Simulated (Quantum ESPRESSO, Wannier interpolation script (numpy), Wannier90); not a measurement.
# Spin Hall response of SiOs, part 2 of 2

Wanted: a Wannier model of SiOs with spin–orbit coupling and its spin Hall conductivity.

Quantum ESPRESSO and Wannier90; PBE, plane waves, spinors with spin–orbit coupling; Wannier interpolation.

So far. Step 2 (The state with spin–orbit coupling): The run, held to time reversal, converged; its Fermi energy lies at 20.93 eV on this program's zero.

**7. Check of the interpolation**

Level of this step: PBE plane-wave DFT on spinors with spin-orbit coupling, PseudoDojo norm-conserving fully relativistic potentials; Wannier interpolation (Wannier90).

Before any sum the model is held against the path.

The input, w.win:

```
(the same file with)
geninterp = true
```

Command:

```
$ OMP_NUM_THREADS=1 postw90.x w > geninterp.out
```

What it wrote:

```text
[excerpt: banners, tables of k-points and intermediate centres left out]
                                    SYSTEM
                                    ------
                              Lattice Vectors (Ang)
                    a_1     2.937789   0.000000   0.000000
                    a_2     0.000000   2.937789   0.000000
                    a_3     0.000000   0.000000   2.937789
                   Unit Cell Volume:      25.35489  (Ang^3)
                        Reciprocal-Space Vectors (Ang^-1)
                    b_1     2.138746   0.000000   0.000000
                    b_2     0.000000   2.138746   0.000000
                    b_3     0.000000   0.000000   2.138746
 *----------------------------------------------------------------------------*
 |   Site       Fractional Coordinate          Cartesian Coordinate (Ang)     |
 +----------------------------------------------------------------------------+
 | si   1   0.50000   0.50000   0.50000   |    1.46889   1.46889   1.46889    |
 | os   1   0.00000   0.00000   0.00000   |    0.00000   0.00000   0.00000    |
 *----------------------------------------------------------------------------*
 *-------------------------------- POSTW90 -----------------------------------*
 |  Number of Wannier Functions               :                26             |
 |  Number of electrons per state             :                 1             |
 |  Scissor shift applied to conduction bands :             0.000             |
 |  Number of valence bands                   :       not defined             |
 |  Fermi energy (eV)                         :             0.000             |
 |  Output verbosity (1=low, 5=high)          :                 1             |
 |  Timing Level (1=low, 5=high)              :                 1             |
[... cut ...]
 |  Global interpolation k-points defined     :                 F             |
 *----------------------------------------------------------------------------*
 *----------------------------------------------------------------------------*
 *------------------------Generic Band Interpolation--------------------------*
 |  Compute Properties at given k-points      :                 T             |
 |  Calculate band gradients                  :                 F             |
 |  Write data into a single file             :                 T             |
 *----------------------------------------------------------------------------*
 *---------------------------------- K-MESH ----------------------------------*
 +----------------------------------------------------------------------------+
 |                    Distance to Nearest-Neighbour Shells                    |
 |                    ------------------------------------                    |
 |          Shell             Distance (Ang^-1)          Multiplicity         |
 |          -----             -----------------          ------------         |
 +----------------------------------------------------------------------------+
 | The b-vectors are chosen automatically                                     |
 | The following shells are used:                       1                     |
 +----------------------------------------------------------------------------+
 |                        Shell   # Nearest-Neighbours                        |
 |                        -----   --------------------                        |
 |                          1               6                                 |
 +----------------------------------------------------------------------------+
 | Completeness relation is fully satisfied [Eq. (B1), PRB 56, 12847 (1997)]  |
 +----------------------------------------------------------------------------+
 |                  b_k Vectors (Ang^-1) and Weights (Ang^2)                  |
 |                  ----------------------------------------                  |
 |            No.         b_k(x)      b_k(y)      b_k(z)        w_b           |
 |            ---        --------------------------------     --------        |
 +----------------------------------------------------------------------------+
 |                           b_k Directions (Ang^-1)                          |
 |                           -----------------------                          |
 |            No.           x           y           z                         |
 |            ---        --------------------------------                     |
 +----------------------------------------------------------------------------+
 Reading restart information from file w.chk :
 written on   at 03:01:37 ... done
 *---------------------------------------------------------------------------*
 |                      Generic Band Interpolation routines                  |
 *---------------------------------------------------------------------------*
 |                                All done.                                  |
 *---------------------------------------------------------------------------*
 *===========================================================================*
 *===========================================================================*
 All done: postw90 exiting
```

Wannier model against the run's bands. Electronic bands along the path, in eV, zero at the Fermi level; # counts the bands kept:

| point | #5 | #6 | #7 | #8 | #9 | #10 | #11 | #12 |
| --- | --- | --- | --- | --- | --- | --- | --- | --- |
| Γ | -0.76 | -0.76 | -0.76 | -0.76 | -0.08 | -0.08 | 1.65 | 1.65 |
| halfway | -2.69 | -2.69 | -2.31 | -2.31 | -0.28 | -0.28 | 0.39 | 0.39 |
| X | -3.72 | -3.72 | -3.35 | -3.35 | -0.06 | -0.06 | 1.77 | 1.77 |
| halfway | -3.92 | -3.92 | -3.06 | -3.06 | -1.46 | -1.46 | 1.60 | 1.60 |
| M | -4.29 | -4.29 | -2.71 | -2.71 | -2.39 | -2.39 | 1.46 | 1.46 |
| halfway | -3.57 | -3.57 | -2.33 | -2.33 | -1.59 | -1.59 | 1.47 | 1.47 |
| Γ | -0.76 | -0.76 | -0.76 | -0.76 | -0.08 | -0.08 | 1.65 | 1.65 |
| halfway | -4.03 | -4.03 | -2.84 | -2.84 | -2.46 | -2.46 | 3.16 | 3.16 |
| R | -3.57 | -3.57 | 0.77 | 0.77 | 1.63 | 1.63 | 1.63 | 1.63 |
| halfway | -3.23 | -3.23 | -2.52 | -2.52 | -1.11 | -1.11 | 1.76 | 1.76 |
| X | -3.72 | -3.72 | -3.35 | -3.35 | -0.06 | -0.06 | 1.77 | 1.77 |

The same for DFT:

| point | #5 | #6 | #7 | #8 | #9 | #10 | #11 | #12 |
| --- | --- | --- | --- | --- | --- | --- | --- | --- |
| Γ | -0.76 | -0.76 | -0.76 | -0.76 | -0.08 | -0.08 | 1.65 | 1.65 |
| X | -3.72 | -3.72 | -3.35 | -3.35 | -0.06 | -0.06 | 1.71 | 1.71 |
| M | -4.29 | -4.29 | -2.69 | -2.69 | -2.38 | -2.38 | 1.43 | 1.43 |
| Γ | -0.76 | -0.76 | -0.76 | -0.76 | -0.08 | -0.08 | 1.65 | 1.65 |
| R | -3.56 | -3.56 | 0.87 | 0.87 | 1.58 | 1.58 | 1.58 | 1.58 |
| X | -3.72 | -3.72 | -3.35 | -3.35 | -0.06 | -0.06 | 1.71 | 1.71 |

This step gave:

| Quantity | Value |
| --- | --- |
| miss along the path near the Fermi energy, r.m.s. | 0.0234 eV |
| miss along the path near the Fermi energy, largest | 0.102 eV |

**8. Interpolation on dense meshes**

Now the model is summed over the zone. Several meshes show the convergence; the finer ones use the symmetry of the state to skip equivalent points.

A script takes Wannier90's subspace and gauge as they are, with no iterations of its own, and reads the exact spin matrices. Pairs of states closer than 0.02 eV are damped in the spin and orbital sums (the key broadening serves the optics alone). Meshes are rounded to multiples of the Wannier mesh, and the results are averaged over the point group, which imposes its zeros and equalities. 

The input, berry.in:

```
seed = w
model = wannier90
reduce_mesh = true
fermi_energy = 20.92630
temperature = 300
threads = 4
electrons = 12
meshes = 35 35 35  70 70 70  105 105 105
outer_window = 6.61 57.35
frozen_window = 6.61 23.93
broadening = 0.2
```

Command:

```
$ python berry.py berry.in
```

What it wrote:

```text
Wannier interpolation of Berry-phase quantities

 bands 54, functions 26, k-points 125 (5 5 5), neighbours 6
 states in the outer window: 48 to 52; frozen: 12 to 18
 subspace: Omega_I = 22.6752 A^2 [...]; least singular value of the projections 1.42e-01; [...]; share on the trial orbitals 0.9752
 total spread 38.7063 A^2
   n      centre (A)                     spread (A^2)
   1    1.4689    1.4689    1.4689     1.2260
   2    1.4689    1.4689    1.4689     1.2260
   3    1.4689    1.4689    1.4689     1.2792
   4    1.4689    1.4689    1.4689     1.2792
   5    1.4689    1.4689    1.4689     1.2792
   6    1.4689    1.4689    1.4689     1.2792
[...]
sums are averaged over 96 operations of the point group (48 with time reversal)
 Fermi level of the model for 12 electrons at 300 K: 21.0045 eV (+78 meV from the typed one)
 model ready after 4 s

 anomalous Hall conductivity at the Fermi level (S/cm)
   mesh            T = 0: yz          zx          xy    |  T: yz          zx          xy       seconds   points summed
   35   35   35          0.0         0.0         0.0  |         0.0         0.0         0.0      13.0     42875
   70   70   70          0.0         0.0         0.0  |         0.0         0.0         0.0       4.7     15000
  105  105  105          0.0         0.0         0.0  |         0.0         0.0         0.0      10.9     35750
 mesh 35 35 35: spin Hall z:xy x:yz y:zx    -275.3    -275.3    -275.3; orbital    2407.0    2407.0    2407.0; Nernst   0.000   0.000   0.000
 mesh 70 70 70: spin Hall z:xy x:yz y:zx    -280.0    -280.0    -280.0; orbital    2413.5    2413.5    2413.5; Nernst   0.000   0.000   0.000
 mesh 105 105 105: spin Hall z:xy x:yz y:zx    -279.6    -279.6    -279.6; orbital    2413.0    2413.0    2413.0; Nernst   0.000   0.000   0.000
 largest part removed by the averaging on the shifted mesh 35 35 35 (noise of model and mesh): ahc 0, shc 11, ohc 13

 at the Fermi level, T = 300 K: states below 12.000, density of states 0.254 /eV a cell
[...]
plasma energies xx yy zz (eV):    4.860    4.860    4.860
[...]
spin Hall conductivity ((hbar/e) S/cm); rows current, columns field
   x         0.0        0.0        0.0
             0.0        0.0     -279.6
             0.0      279.6        0.0
   y         0.0        0.0      279.6
             0.0        0.0        0.0
          -279.6        0.0        0.0
   z         0.0     -279.6        0.0
           279.6        0.0        0.0
             0.0        0.0        0.0
 orbital (atom-centred) Hall conductivity ((hbar/e) S/cm); rows current, columns field
   x         0.0        0.0        0.0
             0.0        0.0     2413.0
             0.0    -2413.0        0.0
   y         0.0        0.0    -2413.0
             0.0        0.0        0.0
          2413.0        0.0        0.0
   z         0.0     2413.0        0.0
         -2413.0        0.0        0.0
             0.0        0.0        0.0
[...]
done after 32 s
```

Wall time 33 s (4 threads); peak memory 0.4 GiB; 2.1 min of CPU time.

Counting electrons on the dense mesh moves the Fermi energy by +78 meV from the typed one; the mesh and smearing of the self-consistent run and the miss of the model all enter. All sums of the script use the moved value.

The model follows the run's bands within 1.5 eV of the Fermi energy to 23 meV r.m.s. and 102 meV at worst, inside the 50 and 400 meV that were set as limits.

On the meshes from coarse to fine the spin Hall component z:xy at 300 K reads -275, -280 and -280 (hbar/e) S/cm. The last step changes it by under 1 %, so at the Fermi energy the sum has settled for this model.

T = 300 K, mesh [105, 105, 105]. Spin Hall conductivity, z:xy = x:yz = y:zx against shift of the Fermi energy, zero at the neutral filling:

shift of the Fermi energy (eV), spin Hall conductivity, z:xy = x:yz = y:zx ((hbar/e) S/cm) and a bar from the least value:
```
    -1.50        211 ###########################
    -1.35        264 ##############################
    -1.20        132 #######################
    -1.05         66 ####################
    -0.95         63 ####################
    -0.80         82 #####################
    -0.65         17 #################
    -0.50        -23 ###############
    -0.35       -137 #########
    -0.20       -320 
    -0.05       -314 
     0.00       -280 ##
     0.05       -210 ######
     0.20        -71 #############
     0.35        -65 #############
     0.50        -76 #############
     0.65        -89 ############
     0.80        -99 ###########
     0.95       -107 ###########
     1.05       -111 ###########
     1.20       -113 ###########
     1.35       -102 ###########
     1.50        -63 #############
```

Lorentzian half width 0.2 eV; sound only where both levels lie in the frozen window. Table of interband conductivity, Re xx = Re yy = Re zz by photon energy:

| photon energy (eV) | interband conductivity, Re xx = Re yy = Re zz (S/cm) |
| --- | --- |
| 0.000 | 2680 |
| 0.200 | 3738 |
| 0.400 | 5017 |
| 0.600 | 4128 |
| 0.800 | 3411 |
| 1.000 | 2920 |
| 1.200 | 2359 |
| 1.400 | 2062 |
| 1.600 | 2028 |
| 1.800 | 2214 |
| 2.000 | 2630 |
| 2.200 | 3328 |
| 2.400 | 4242 |
| 2.600 | 5352 |
| 2.800 | 6432 |
| 3.000 | 7378 |
| 3.200 | 8191 |
| 3.400 | 8953 |
| 3.600 | 9061 |
| 3.800 | 8499 |
| 4.000 | 8352 |
| 4.200 | 8354 |
| 4.400 | 7624 |
| 4.600 | 6792 |
| 4.800 | 6532 |
| 5.000 | 6773 |
| 5.200 | 7020 |
| 5.400 | 7200 |
| 5.600 | 7069 |
| 5.800 | 6994 |
| 6.000 | 7359 |

**9. Spin Hall conductivity by postw90**

postw90 gives one component by its own formula, as a check of size and sign.

The input, w.win:

```
(the same file with)
berry = true
berry_task = shc
shc_method = qiao
berry_kmesh = 20 20 20
shc_alpha = 1
shc_beta = 2
shc_gamma = 3
kubo_adpt_smr = false
kubo_smr_fixed_en_width = 0.02
fermi_energy_min = 19.9263
fermi_energy_max = 21.9263
fermi_energy_step = 0.1
```

Command:

```
$ OMP_NUM_THREADS=1 mpirun -n 4 postw90.x w > shc.out
```

What it wrote:

```text
[excerpt: banners, tables of k-points and intermediate centres left out]
                                    SYSTEM
                                    ------
                              Lattice Vectors (Ang)
                    a_1     2.937789   0.000000   0.000000
                    a_2     0.000000   2.937789   0.000000
                    a_3     0.000000   0.000000   2.937789
                   Unit Cell Volume:      25.35489  (Ang^3)
                        Reciprocal-Space Vectors (Ang^-1)
                    b_1     2.138746   0.000000   0.000000
                    b_2     0.000000   2.138746   0.000000
                    b_3     0.000000   0.000000   2.138746
 *----------------------------------------------------------------------------*
 |   Site       Fractional Coordinate          Cartesian Coordinate (Ang)     |
 +----------------------------------------------------------------------------+
 | si   1   0.50000   0.50000   0.50000   |    1.46889   1.46889   1.46889    |
 | os   1   0.00000   0.00000   0.00000   |    0.00000   0.00000   0.00000    |
 *----------------------------------------------------------------------------*
 *-------------------------------- POSTW90 -----------------------------------*
 |  Number of Wannier Functions               :                26             |
 |  Number of electrons per state             :                 1             |
 |  Scissor shift applied to conduction bands :             0.000             |
 |  Number of valence bands                   :       not defined             |
 |  Fermi energy     :      21 steps from   19.926 to   21.926 eV             |
 |  Output verbosity (1=low, 5=high)          :                 1             |
 |  Timing Level (1=low, 5=high)              :                 1             |
[... cut ...]
 +----------------------------------------------------------------------------+
 | Completeness relation is fully satisfied [Eq. (B1), PRB 56, 12847 (1997)]  |
 +----------------------------------------------------------------------------+
 |                  b_k Vectors (Ang^-1) and Weights (Ang^2)                  |
 |                  ----------------------------------------                  |
 |            No.         b_k(x)      b_k(y)      b_k(z)        w_b           |
 |            ---        --------------------------------     --------        |
 +----------------------------------------------------------------------------+
 |                           b_k Directions (Ang^-1)                          |
 |                           -----------------------                          |
 |            No.           x           y           z                         |
 |            ---        --------------------------------                     |
 +----------------------------------------------------------------------------+
 Reading restart information from file w.chk :
 written on   at 03:01:37 ... done
 Reading overlaps from w.mmn in get_AA_R
 Reading spin matrices from w.spn in get_SS_R : Created
 Reading spin matrices from w.spn in get_SHC_R : Created
 Reading overlaps from w.mmn in get_SHC_R
 Properties calculated in module  b e r r y
   * Spin Hall Conductivity
     Qiao's SHC (Phys.Rev.B 98.214402)
     Fermi energy scan
 Calculation started
   k-points       wall      diff
 Interpolation grid: 20 20 20
 Using fixed smearing
       fixed smearing width    0.020 eV
 Output data files related to Spin Hall conductivity:
   * w-shc-fermiscan.dat
 All done: postw90 exiting
```

T = 0 K, mesh [20, 20, 20]. Table of spin Hall conductivity, z:xy by shift of the Fermi energy, zero at the Fermi energy typed for the model:

| shift of the Fermi energy (eV) | spin Hall conductivity, z:xy ((hbar/e) S/cm) |
| --- | --- |
| -1.000 | 169 |
| -0.900 | -164 |
| -0.800 | -87.6 |
| -0.700 | -91.6 |
| -0.600 | 81.5 |
| -0.500 | 48.6 |
| -0.400 | -19 |
| -0.300 | -210 |
| -0.200 | -192 |
| -0.100 | -1761 |
| 0.000 | -433 |
| 0.100 | -340 |
| 0.200 | -102 |
| 0.300 | -86.3 |
| 0.400 | -88.7 |
| 0.500 | -99.6 |
| 0.600 | -109 |
| 0.700 | -116 |
| 0.800 | -118 |
| 0.900 | -172 |
| 1.000 | -166 |

The scan is centred on the Fermi energy typed for the model. At zero temperature and on this coarse mesh it is a rough check: at zero shift it gives -433, and the dense sum at 300 K gave -280 for this component, at a Fermi energy moved by +78 meV.

**10. Size in conductance quanta**

The volume an atom is 12.68 Å³, and its cube root, d = 2.33 Å, serves as a length scale. One conductance quantum over that length gives (e²/h)/d = 3.874×10⁻⁵ S / 2.33×10⁻⁸ cm = 1663 S/cm. The computed -280 (ħ/e) × S/cm is -0.17 of that. For a sample with a resistivity of 50 μΩ cm (σ = 2×10⁴ S/cm, a value assumed for the example) the spin Hall angle, θ = (2e/ħ) σ_s/σ, would be 2 × -280/20000 = -2.8 %; authors who leave out the factor 2 quote half of that.

**11. Summary of results**

* spin Hall conductivity z:xy (spin:current,field) at 300 K: -280 (hbar/e) S/cm
* Wannier functions: 26, miss along the path 23 meV r.m.s. near the Fermi energy

The spin Hall conductivity z:xy is -280 (hbar/e) S/cm. Within ±1.0 eV this spin Hall component is largest in size, about -333, with the Fermi energy shifted by -0.15 eV, and it changes sign in that range; away from zero shift the mesh wasn't checked. Only the intrinsic part is computed; wherever there are carriers, scattering adds side-jump and skew parts of either sign. The cell comes from a database of computed structures and need not be a phase that has been made.

[Logs and program files are shortened in this print: banners, set-up blocks, solver, clock and traceback lines can be left out without a mark of their own.]

[Logs are printed without paths, hosts, clocks, repeated set-up lines and the standing remarks that a program may print on its own settings, such as how far it seeks lower states.]

[Hosts, paths, dates, database ids (printed as entryN), source tags and the programs' standing remarks are cut or masked in the printed files.]

[Where a cell is said to come from a database of computed structures, the database is the Materials Project.]

[Lattice constants of own cells that a recipe calls measured were typed without a cited source.]

[This study's Quantum ESPRESSO runs used version 7.5.]
